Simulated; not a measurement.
## Collinear magnetic orders of EuCr2As2

Wanted: the moments of EuCr2As2 and the energy of each order that was tried.

Main program and level: unnamed code; PBEsol with U = 6 eV on Eu f; plane-wave spin-polarised DFT, collinear, default PAW files, self-consistent single point.

Most raw output is cut from this account.

In doubt: couplings from runs with rigid moments are approximate, which bears on exchange couplings and what follows from them.

## 1. The starting structure

The structure is tetragonal, space group I4/mmm (No. 139). Conventional cell: a = 4.033 Å, b = 4.033 Å, c = 11.916 Å, α = 90.00°, β = 90.00°, γ = 90.00°. Nearest to Eu lie 8 As at 3.27 Å and 8 Cr at 3.60 Å. Cr has 4 As at 2.44 Å and 4 Cr at 2.85 Å and 4 Eu at 3.60 Å nearest. As has 4 Cr at 2.44 Å and 1 As at 3.20 Å and 4 Eu at 3.27 Å nearest. Farther neighbours are not listed.

## 2. Start 1: ferro +++

A self-consistent run from these starting moments shows which magnetic state they lead to.

All moments start parallel, the simplest order.

The input, input.yaml:

```yaml
crystal:
  lattice:
    - [-2.016698, 2.016698, 5.958226]
    - [2.016698, -2.016698, 5.958226]
    - [2.016698, 2.016698, -5.958226]
  atoms:
    - { symbol: Eu, position: [0.0, 0.0, 0.0], spin: 7.0 }
    - { symbol: Cr, position: [0.75, 0.25, 0.5], spin: 2.5 }
    - { symbol: Cr, position: [0.25, 0.75, 0.5], spin: 2.5 }
    - { symbol: As, position: [0.634235, 0.634235, 0.0] }
    - { symbol: As, position: [0.365765, 0.365765, 0.0] }
magnetization:
  spin_polarized: true
kpoints:
  mp_grid: { grid: [14, 14, 14] }
hamiltonian:
  xc: pbesol
  hubbard:
    sites: [{ species: Eu, l: f, u_eff: 6.0 }]
    projectors: ortho-atomic
scf:
  occupations: { method: fermi_dirac, width: 0.1 }
  lower_state_search: "off"
checkpoint:
  write: ground.run
  compress: false
  write_wavefunctions: false
  write_every: 100000
```

Command:

```sh
> dft run input.yaml --threads 4 --pin off --max-ram 8192MiB --backend cpu --events-out ev --progress --plain --runs-dir out
```

Run time: 80 s. Hardware: 4 threads of Arm Neoverse V1, shared host; peak memory 2 GiB; 5.1 min of CPU time.

Site moment by atom:

| atom | site moment (μB) |
| --- | --- |
| Eu1 | 6.93 |
| Cr2 | 1.96 |
| Cr3 | 1.96 |
| As4 | -0.08 |
| As5 | -0.08 |

The run ends ferromagnetic, with moments up to 6.93 μB.

## 3. Start 2: ferri ++−

Opposed moments come next; the k mesh has the same density, so that energies compare.

input.yaml, as its differences from that of step 2:

```diff
@@ -8,3 +8,3 @@
     - { symbol: Cr, position: [0.75, 0.25, 0.5], spin: 2.5 }
-    - { symbol: Cr, position: [0.25, 0.75, 0.5], spin: 2.5 }
+    - { symbol: Cr, position: [0.25, 0.75, 0.5], spin: -2.5 }
     - { symbol: As, position: [0.634235, 0.634235, 0.0] }
```

Elapsed: 3.3 min, on 4 threads; peak memory 2.1 GiB.

Site moment by atom:

| atom | site moment (μB) |
| --- | --- |
| Eu1 | 6.93 |
| Cr2 | 2.21 |
| Cr3 | -2.32 |
| As4 | -0.02 |
| As5 | -0.02 |

The run ends ferrimagnetic, with moments up to 6.93 μB, 43.0 meV an atom below the first run in free energy.

## 4. Order 3, typed as antiferro q=(0,1/2,0) +−+−+−

Wavevectors q are in fractions of the reciprocal vectors of the first cell as typed.

The cell is doubled to 10 atoms to hold this order.

input.yaml, the sections that differ from step 3:

```yaml
crystal:
  lattice:
    - [-2.016698, 2.016698, 5.958226]
    - [4.033396, -4.033396, 11.916452]
    - [2.016698, 2.016698, -5.958226]
  atoms:
    - { symbol: Eu, position: [0.0, 0.0, 0.0], spin: 7.0 }
    - { symbol: Eu, position: [0.0, 0.5, 0.0], spin: -7.0 }
    - { symbol: Cr, position: [0.75, 0.125, 0.5], spin: 2.5 }
    - { symbol: Cr, position: [0.75, 0.625, 0.5], spin: -2.5 }
    - { symbol: Cr, position: [0.25, 0.375, 0.5], spin: 2.5 }
    - { symbol: Cr, position: [0.25, 0.875, 0.5], spin: -2.5 }
    - { symbol: As, position: [0.634235, 0.3171175, 0.0] }
    - { symbol: As, position: [0.634235, 0.8171175, 0.0] }
    - { symbol: As, position: [0.365765, 0.1828825, 0.0] }
    - { symbol: As, position: [0.365765, 0.6828825, 0.0] }
kpoints:
  mp_grid: { grid: [14, 7, 14] }
# magnetization, hamiltonian, scf, checkpoint: as in step 3
```

Wall time 6.5 min (4 threads); peak memory 7.6 GiB.

Residual by cycle:

cycle, log10 residual and a bar from the least value:
```
        1        1.9 ##############################
        2        0.5 #############
        3        0.2 ##########
        4        0.5 ############
        5        0.9 #################
        6        1.6 ###########################
        7       -0.5
```

The run was cut off at its time limit.

After 7 cycles the residual stands at 0.29.

## 5. Start 4: antiferro q=(0,1/2,0) +−+−−+

The cell is doubled to 10 atoms to hold this order.

input.yaml, as its differences from that of step 4:

```diff
@@ -10,4 +10,4 @@
     - { symbol: Cr, position: [0.75, 0.625, 0.5], spin: -2.5 }
-    - { symbol: Cr, position: [0.25, 0.375, 0.5], spin: 2.5 }
-    - { symbol: Cr, position: [0.25, 0.875, 0.5], spin: -2.5 }
+    - { symbol: Cr, position: [0.25, 0.375, 0.5], spin: -2.5 }
+    - { symbol: Cr, position: [0.25, 0.875, 0.5], spin: 2.5 }
     - { symbol: As, position: [0.634235, 0.3171175, 0.0] }
```

Elapsed: 6.3 min, on 4 threads; peak memory 7.6 GiB; 23 min of CPU time.

The run ends antiferromagnetic, with moments up to 6.92 μB, 5.21 meV an atom above the first run in free energy.

## 6. Ranking

Lowest of the starts tried; no proof of the ground state. Ranking, by row:

| typed order | final state | order kept | energy over the lowest (meV an atom) | energy (meV a magnetic atom) | largest moment (μB) | net moment (μB a cell) | atoms |
| --- | --- | --- | --- | --- | --- | --- | --- |
| ferri ++- | ferrimagnetic | yes | 0 | 0 | 6.932 | 6.931 | 5 |
| ferro +++ | ferromagnetic | yes | 42.96 | 71.6 | 6.929 | 11.36 | 5 |
| antiferro q=(0,1/2,0) +-+--+ | antiferromagnetic | yes | 48.17 | 80.28 | 6.921 | 0 | 10 |

## 7. Check by the couplings

Couplings from a run on the lowest state (rigid moments), the nearest shells, then any above a tenth of the largest J:

| pair | distance (Å) | mean J (meV) | range within the shell (meV) |
| --- | --- | --- | --- |
| Cr–Cr | 2.85 | -11.3 | 0 |
| Cr–Eu | 3.60 | -0.811 | 1.2 |
| Eu–Eu | 4.03 | 0.842 | 0 |
| Cr–Cr | 4.03 | 21.2 | 0.27 |
| Cr–Eu | 5.40 | 0.274 | 0.14 |
| Eu–Eu | 5.70 | 0.195 | 0 |
| Cr–Cr | 5.70 | -1.03 | 0.41 |
| Cr–Cr | 5.96 | 3.31 | 0 |

With E = −Σ J e·e over ordered pairs, summed pair by pair out to 10.03 Å, the orders cost (meV a magnetic atom):

| typed order | self-consistent | from the couplings |
| --- | --- | --- |
| ferri ++- | 0.0 | 0.0 |
| ferro +++ | 71.6 | 55.7 |
| antiferro q=(0,1/2,0) +-+--+ | 80.3 | 74.3 |

## 8. Results

```
lowest state found                : ferrimagnetic (typed ferri ++−)
largest site moment in that state : 6.93 μB
net moment a cell in that state   : 6.93 μB
next state                        : ferromagnetic, 71.6 meV a magnetic atom higher
```

What this shows: Of the runs that finished, the ferrimagnetic state from the start «ferri ++−» lies lowest, with moments up to 6.93 μB, 72 meV a magnetic atom below the next, a ferromagnetic state. A coupling run on the lowest state with moments reads a negative rotation (-97 meV a cell at q = (-0.50, -0.50, -0.50) of its cell, a point of a coarse mesh), so another order, collinear or not, may lie lower; for orders in the ranking the self-consistent energies outweigh this reading. The couplings rank the orders as the self-consistent runs do; the largest miss is 15.9 meV, on an order at 71.6 meV. Not in the ranking, since the run did not finish: «antiferro q=(0,1/2,0) +−+−+−».

**Limits.** Only free energies at a smearing of 0.1 eV are compared; with states at the Fermi level the differences shift at zero width. Only 3 distinct end states were reached, which is no proof of the ground state: further patterns and wavevectors are not in the ranking. The cell is a computed entry of a database, at its computed volume; whether it is the phase that this substance takes at low temperature was not checked, so the results belong to this structure alone. The program's own search for lower states was off in the run that this rests on. The 4f shell is half filled, so it carries no orbital moment to first order.

[Logs and program files are shortened in this print: banners, set-up blocks, solver, clock and traceback lines can be left out without a mark of their own.]

[Logs are printed without paths, hosts, clocks, repeated set-up lines and the standing remarks that a program may print on its own settings, such as how far it seeks lower states.]

[Hosts, paths, dates, database ids (printed as entryN), source tags and the programs' standing remarks are cut or masked in the printed files.]

[Where a cell is said to come from a database of computed structures, the database is the Materials Project.]
